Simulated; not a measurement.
# Magnetic state of LaCo2P2 from several starts, part 2 of 2

Does LaCo2P2 prefer parallel or opposed moments?

Plane-wave spin-polarised DFT; first run at PBE; each input names its own settings.

So far, largest site moment (μB): step 2 (start 1: ferro ++) 0.505; step 4 (start 3: antiferro q=(0,0,1/2) +−−+) 0.360; step 5 (run 4 (antiferro q=(0,0,1/2) +−+−)) 0.354.

In doubt: couplings from runs with rigid moments are approximate, which bears on exchange couplings and what follows from them.

## (6) Order 5, typed as antiferro q=(1/2,1/2,1/2) +−+−

Level of this step: PBE; plane-wave spin-polarised DFT, collinear, PAW, self-consistent single point; PAW set soft_1.

The density is converged from the given moments; the state reached depends on that start.

The cell is doubled to 10 atoms to hold this order.

This run holds the same structure in another cell (a 6.128 → 12.255 Å, b 6.128 → 11.014 Å, c 12.255 → 3.800 Å, α 143.9 → 90.0°, β 143.9 → 71.9°, γ 52.0 → 26.0°).

input.yaml

```yaml
crystal:
  lattice:
    - [-3.800378647, 3.800378647, 11.0141000654]
    - [0.0, 0.0, 11.0141000654]
    - [0.0, 3.800378647, 0.0]
  atoms:
    - { symbol: La, position: [0.0, 0.0, 0.0] }
    - { symbol: La, position: [0.5, 0.0, 0.0] }
    - { symbol: Co, position: [0.0, 0.25, 0.5], spin: 2.0 }
    - { symbol: Co, position: [0.5, 0.25, 0.5], spin: -2.0 }
    - { symbol: Co, position: [0.5, 0.75, 0.5], spin: 2.0 }
    - { symbol: Co, position: [0.0, 0.75, 0.5], spin: -2.0 }
    - { symbol: P, position: [0.0, 0.35034909, 0.0] }
    - { symbol: P, position: [0.5, 0.35034909, 0.0] }
    - { symbol: P, position: [0.0, 0.64965091, 0.0] }
    - { symbol: P, position: [0.5, 0.64965091, 0.0] }
magnetization:
  spin_polarized: true
kpoints:
  mp_grid: { grid: [6, 12, 12] }
hamiltonian:
  xc: pbe
  pseudopotentials: { kind: paw, paw: { folder: soft_1 } }
scf:
  occupations: { method: fermi_dirac, width: 0.05 }
  lower_state_search: "off"
checkpoint:
  write: ground.run
  compress: false
  write_wavefunctions: false
  write_every: 100000
```

Command:

```
$ dft run input.yaml --threads 4 --pin off --max-ram 8192MiB --backend cpu --events-out ev --progress --plain --runs-dir out
```

Numbers of over 12 decimals in the logs are rounded to 6 here.

Output:

```text
[...]
Crystal: 10 atoms, lattice volume = 159.075 Å³
Basis set: ecut = 420 eV, 3109 PW (Γ)
Bands: 71, of which v1, the nominal top of the filled ones, is band 55 counted from 1 (54 counted from 0)
Symmetry: 16 space group operations
[...]
k-points: 100 of 864
[...]
Starting moments: Σ|m| = 8 μB on 4 of 10 sites
[...]
Free energy (F): -36038.063930 eV
[...]
Internal energy: -36038.015333 eV  (E = F + TS)
E sigma→0 (E₀):  -36038.039632 eV
Entropy (-TS):   -0.048597 eV (-4.860 meV/atom)
Fermi energy:    14.347379 eV
[...]
[key lines of the parts left out:]
SCF converged after 17 iterations
Magnetization: 0.0000 μB (55.0000 up, 55.0000 down)
```

Run time: 43 s. Hardware: 4 threads of Arm Neoverse V2, shared host; peak memory 1.6 GiB.

The run ends antiferromagnetic, with moments up to 0.508 μB, 0.133 meV an atom below the first run in free energy.

## (7) Order 6, typed as antiferro q=(1/2,1/2,1/2) +−−+

This order needs a doubled cell of 10 atoms.

input.yaml, as its differences from that of step 6:

```diff
@@ -10,4 +10,4 @@
     - { symbol: Co, position: [0.5, 0.25, 0.5], spin: -2.0 }
-    - { symbol: Co, position: [0.5, 0.75, 0.5], spin: 2.0 }
-    - { symbol: Co, position: [0.0, 0.75, 0.5], spin: -2.0 }
+    - { symbol: Co, position: [0.5, 0.75, 0.5], spin: -2.0 }
+    - { symbol: Co, position: [0.0, 0.75, 0.5], spin: 2.0 }
     - { symbol: P, position: [0.0, 0.35034909, 0.0] }
```

Output:

```text
[...]
Crystal: 10 atoms, lattice volume = 159.075 Å³
Basis set: ecut = 420 eV, 3109 PW (Γ)
Bands: 71, of which v1, the nominal top of the filled ones, is band 55 counted from 1 (54 counted from 0)
Symmetry: 16 space group operations
[...]
k-points: 100 of 864
[...]
Starting moments: Σ|m| = 8 μB on 4 of 10 sites
[...]
Free energy (F): -36037.944508 eV
[...]
Internal energy: -36037.846624 eV  (E = F + TS)
E sigma→0 (E₀):  -36037.895566 eV
Entropy (-TS):   -0.097884 eV (-9.788 meV/atom)
Fermi energy:    14.391110 eV
[...]
[key lines of the parts left out:]
SCF converged after 20 iterations
Magnetization: 0.0000 μB (55.0000 up, 55.0000 down)
```

It took 52 s on 4 threads; peak memory 1.6 GiB; 3.4 min of CPU time.

The run ends non-magnetic by the rule used here (no moment over 0.15 μB; the largest is 0.000), 11.8 meV an atom above the first run in free energy.

## (8) Energies of the orders

Lowest of the starts tried; no proof of the ground state; «order kept» is no where a typed moment turned over or fell under 0.15 μB. Ranking, by row:

```tsv
typed order	final state	order kept	energy over the lowest (meV an atom)	energy (meV a magnetic atom)	largest moment (μB)	net moment (μB a cell)	atoms
antiferro q=(1/2,1/2,1/2) +-+-	antiferromagnetic	yes	0	0	0.508	0	10
ferro ++	ferromagnetic	yes	0.133	0.333	0.505	1.03	5
antiferro q=(0,0,1/2) +--+	antiferromagnetic	yes	8.117	20.29	0.36	0	10
antiferro q=(0,0,1/2) +-+-	antiferromagnetic	yes	8.232	20.58	0.354	0	10
antiferro +-	non-magnetic	no	11.94	29.84	0	0	5
antiferro q=(1/2,1/2,1/2) +--+	non-magnetic	no	11.94	29.86	0	0	10
```

## (9) Do the couplings give these energies?

Couplings from a run on the lowest state (rigid moments), the nearest shells, then any above a tenth of the largest J:

```tsv
pair	distance (Å)	mean J (meV)	range within the shell (meV)
Co–Co	2.69	5.82	0
Co–Co	3.80	-0.203	0
Co–Co	5.37	1.82	0
Co–Co	5.51	-0.0451	0
Co–Co	6.01	-0.143	0
Co–Co	6.13	-0.00357	0
Co–Co	6.69	0.00485	0.083
Co–Co	7.60	-0.00412	0
```

With E = −Σ J e·e over ordered pairs, summed pair by pair out to 9.69 Å, the orders cost (meV a magnetic atom):

```tsv
typed order	self-consistent	from the couplings
antiferro q=(1/2,1/2,1/2) +-+-	0.0	0.0
ferro ++	0.3	0.3
antiferro q=(0,0,1/2) +--+	20.3	20.4
antiferro q=(0,0,1/2) +-+-	20.6	20.9
```

## (10) Summary of results

| Quantity | Value |
| --- | --- |
| lowest state found | antiferromagnetic (typed antiferro q=(1/2,1/2,1/2) +−+−) |
| largest site moment in that state | 0.508 μB |
| net moment a cell in that state | 0 μB |
| next state | ferromagnetic, 0.333 meV a magnetic atom higher |

In words: Of the runs that finished, the antiferromagnetic state from the start «antiferro q=(1/2,1/2,1/2) +−+−» lies lowest, with moments up to 0.508 μB, 0.33 meV a magnetic atom below the next, a ferromagnetic state. The two lowest states lie so close that the mesh, the functional or spin–orbit coupling could swap them. 2 of 6 starts lost or turned typed moments, so their energies belong to the state reached, not the one typed. The couplings rank the orders as the self-consistent runs do; the largest miss is 0.308 meV, on an order at 20.6 meV. These are free energies at a smearing of 0.05 eV; extrapolated to zero width the step to the next state is 0.922 meV a magnetic atom.

**Limits.** Only free energies at a smearing of 0.05 eV are compared; with states at the Fermi level the differences shift at zero width. Only 5 distinct collinear end states were compared; further patterns, canted and longer-period orders are not in the ranking. Computed site moments are spin alone, inside a sphere; measured ones hold the orbital part as well. The cell is a computed entry of a database, at its computed volume; whether it is the phase that this substance takes at low temperature was not checked, so the results belong to this structure alone. The program's own search for lower states was off in the run that this rests on.

Computed beside measured:

| quantity | measured | PBE |
| --- | --- | --- |
| moment (Co) (μB) | 0.44 | 0.51 (+15.4 %) |

Measured values from arxiv:2107.02560 (2021).

Verdict: The moment is off by +15.4 %. No cell relaxation is part of this session.

[Logs and program files are shortened in this print: banners, set-up blocks, solver, clock and traceback lines can be left out without a mark of their own.]

[Logs are printed without paths, hosts, clocks, repeated set-up lines and the standing remarks that a program may print on its own settings, such as how far it seeks lower states.]

[Hosts, paths, dates, database ids (printed as entryN), source tags and the programs' standing remarks are cut or masked in the printed files.]

[Where a cell is said to come from a database of computed structures, the database is the Materials Project.]
